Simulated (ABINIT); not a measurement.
# NaI (Fm-3m): a self-consistent loop beyond G0W0, cycle by cycle, part 4 of 4

How far does self-consistency move the gap of NaI (Fm-3m)?

ABINIT 10.8.3; PBE and many-body steps on it, plane waves. Known limits of the many-body steps: not at the basis limit; no spin-orbit coupling.

So far. Step 20 (QSGW, cycle 6): Against the cycle before, the gap moves by −0.032 eV.

### Step 22. Screening, 4×4×4 mesh, 46 bands, screening to 87.1 eV

This step: RPA screening on PBE from quasiparticle energies and orbitals, plane waves, norm-conserving pseudopotentials.

Input file run.abi:

```
acell 3*1.0 Angstrom
rprim 
  0.000000000000 3.236400000000 3.236400000000
  3.236400000000 -0.000000000000 3.236400000000
  3.236400000000 3.236400000000 -0.000000000000
ntypat 2
znucl 11 53
natom 2
typat 1 2
xred 
  0.000000000000 0.000000000000 0.000000000000
  0.500000000000 0.500000000000 0.500000000000
pp_dirpath "pseudos"
pseudos "Na.upf, I.upf"
ecut 38
ngkpt 4 4 4
nshiftk 1
shiftk 0 0 0
kptopt 1
chksymbreak 0
istwfk *1
occopt 1
irdwfk 1
optdriver 3
nband 46
ecuteps 3.2
inclvkb 2
awtr 1
symchi 1
irdqps 1
gwcalctyp 28
nqptdm 7
qptdm 
  0.2500000000 0.0000000000 0.0000000000
  0.5000000000 0.0000000000 0.0000000000
  0.2500000000 0.2500000000 0.0000000000
  0.5000000000 0.2500000000 0.0000000000
  -0.2500000000 0.2500000000 0.0000000000
  0.5000000000 0.5000000000 0.0000000000
  -0.2500000000 0.5000000000 0.2500000000
indata_prefix "in"
outdata_prefix "out"
tmpdata_prefix "tmp"
```

Input file mrgscr.stdin:

```
2
merged
q0_SCR
out_SCR
1
```

Run with:

```bash
$ OMP_NUM_THREADS=1 mpirun -n 8 abinit run.abi > log; mrgscr < mrgscr.stdin
```

Numbers of over 12 decimals in the logs are rounded to 6 here.

Log:

```text
.Version 10.8.3 of ABINIT. v10.8.2 released Aug 2026.

 Symmetries : space group Fm -3 m (#225); Bravais cF (face-center cubic)
[... echo of the input left out ...]
== DATASET  1 ==================================================================
-   mpi_nproc: 8, omp_nthreads: 1 (-1 if OMP is not activated)

--- !DatasetInfo
iteration_state: {dtset: 1, }
dimensions: {natom: 2, nkpt: 8, mband: 46, nsppol: 1, nspinor: 1, nspden: 1, mpw: 5124, }
cutoff_energies: {ecut:  38.0, pawecutdg:  -1.0, }
[...]
q-point number  1        q = ( 0.250000, 0.000000, 0.000000) [r.l.u.]
--------------------------------------------------------------------------------
[... chi0 elements left out ...]
  Average fulfillment of the sum rule on Im[epsilon] for q-point    2 :     79.80  [%]

--------------------------------------------------------------------------------
  q-point number  2        q = ( 0.500000, 0.000000, 0.000000) [r.l.u.]
--------------------------------------------------------------------------------
[... chi0 elements left out ...]
  Average fulfillment of the sum rule on Im[epsilon] for q-point    3 :     69.94  [%]

 [... 5 further q-points ...]
```

Elapsed: 4.5 s, on 8 MPI ranks of Arm Neoverse V2, shared host; peak memory 1.1 GiB.

This step gave:

```yaml
plasma_frequency: 18.04 eV
plane_waves_in_the_screening_matrix: 137
```

This screening reads the quasiparticle levels of the cycle before.

### Step 23. QSGW, cycle 7

This step: QSGW on PBE, plane waves, norm-conserving pseudopotentials.

run.abi: that of step 22 with these lines changed.

```diff
@@ -23,12 +23,10 @@
 irdwfk 1
-optdriver 3
+optdriver 4
 nband 46
-ecuteps 3.2
-inclvkb 2
-awtr 1
-symchi 1
-irdqps 1
 gwcalctyp 28
-nqptdm 7
-qptdm 
+ecutsigx 38
+symsigma 0
+nkptgw 8
+kptgw 
+  0.0000000000 0.0000000000 0.0000000000
   0.2500000000 0.0000000000 0.0000000000
@@ -40,2 +38,16 @@
   -0.2500000000 0.5000000000 0.2500000000
+bdgw 
+  1 45
+  1 45
+  1 45
+  1 45
+  1 45
+  1 45
+  1 45
+  1 45
+ecuteps 3.2
+irdscr 1
+ppmodel 1
+irdqps 1
+rhoqpmix 0.3
 indata_prefix "in"
```

Run with:

```bash
$ OMP_NUM_THREADS=1 mpirun -n 8 abinit run.abi > log
```

Log:

```text
.Version 10.8.3 of ABINIT. v10.8.2 released Aug 2026.

 Symmetries : space group Fm -3 m (#225); Bravais cF (face-center cubic)
[... echo of the input left out ...]
== DATASET  1 ==================================================================
-   mpi_nproc: 8, omp_nthreads: 1 (-1 if OMP is not activated)

--- !DatasetInfo
iteration_state: {dtset: 1, }
dimensions: {natom: 2, nkpt: 8, mband: 46, nsppol: 1, nspinor: 1, nspden: 1, mpw: 5124, }
cutoff_energies: {ecut:  38.0, pawecutdg:  -1.0, }
[...]
.  kptgw no:  3; Maximum DeltaE = (  -0.138  -1.912) for band index: 45
[...]
.  kptgw no:  7; Maximum DeltaE = (   0.699  -1.786) for band index: 42
.  kptgw no:  8; Maximum DeltaE = (   0.218  -2.336) for band index: 39

== END DATASET(S) ==============================================================
================================================================================

 -outvars: echo values of variables after computation  --------
           etotal      0.0000000000E+00
            nband          46
             nkpt           8
          spgroup         225
 [... the other variables as echoed above ...]

 Calculation completed.
```

Elapsed: 1.9 min, on 8 MPI ranks; peak memory 7.7 GiB.

Numbers from this step:

```yaml
quasiparticle_gap_on_the_mesh: 6.485 eV
gap_of_the_density_functional_on_the_mesh: 3.639 eV
k_of_the_valence_top: 0, 0, 0
k_of_the_conduction_bottom: 0, 0, 0
least_direct_quasiparticle_gap_on_the_computed_points: 6.485 eV
```

Against the cycle before, the gap moves by +0.012 eV.

### Step 24. Side by side

Times are wall times on 8 MPI ranks of Arm Neoverse V2, shared host, good to a factor of about two. A run's time includes the screening step that it read.

```csv
run,mesh,bands,screening cutoff (eV),DFT gap (eV),gap on the mesh (eV),direct (eV),ε∞ used,time
G0W0,4×4×4,46,87.1,3.639,5.348,5.348,3.23,7.6 s
"QSGW, cycle 1",4×4×4,46,87.1,3.639,5.683,5.683,3.23,2 min
"QSGW, cycle 2",4×4×4,46,87.1,3.639,6.162,6.162,2.72,2.1 min
"QSGW, cycle 3",4×4×4,46,87.1,3.639,6.252,6.252,2.67,2.1 min
"QSGW, cycle 4",4×4×4,46,87.1,3.639,6.453,6.453,2.64,2.1 min
"QSGW, cycle 5",4×4×4,46,87.1,3.639,6.505,6.505,2.62,2 min
"QSGW, cycle 6",4×4×4,46,87.1,3.639,6.473,6.473,2.60,2 min
"QSGW, cycle 7",4×4×4,46,87.1,3.639,6.485,6.485,2.60,2.1 min
```

### Step 25. Results

* G0W0: 5.348 eV
* QSGW, cycle 1: 5.683 eV
* QSGW, cycle 2: 6.162 eV
* QSGW, cycle 3: 6.252 eV
* QSGW, cycle 4: 6.453 eV
* QSGW, cycle 5: 6.505 eV
* QSGW, cycle 6: 6.473 eV
* QSGW, cycle 7: 6.485 eV
* known limits: not at the basis limit; no spin-orbit coupling

**Reading.** Only the bands that the input lists are updated; the others, empty or deep, keep the functional's energies or take a rigid shift. QSGW ends at 6.48 eV, +1.14 eV from G0W0, after 7 cycles that took 14 min beside the first screening; the last moved the gap by 0.012 eV. Bands and cutoff are finite, so the gap is not at the basis limit. The miss can reach some tenths of an eV and take either sign; the mesh is an error of its own. In the updated screening the q = 0 part is built from Kohn-Sham bands under a rigid shift, the other q from the quasiparticle levels. The many-body steps are scalar-relativistic: spin-orbit coupling is not in them.

[Paths, hosts, dates, memory and timing lines, banners, echoed tables and standing remarks are left out of the program output.]

[Logs are printed without paths, hosts, clocks, repeated set-up lines and the standing remarks that a program may print on its own settings, such as how far it seeks lower states.]

[Runs of the session that timed out or met a known fault of the program may be left out.]

[Hosts, paths, dates, database ids (printed as entryN), source tags and the programs' standing remarks are cut or masked in the printed files.]

[G0W0 gaps are taken among the corrected bands and points alone; a level outside them can change the order at an edge.]

[Where the unnamed code stands beside ABINIT at settings called matched, ABINIT's density can come from a denser mesh and the files from another edition; pairs whose starting gaps differed by over 0.03 eV were left out, so agreement reads better than it is.]
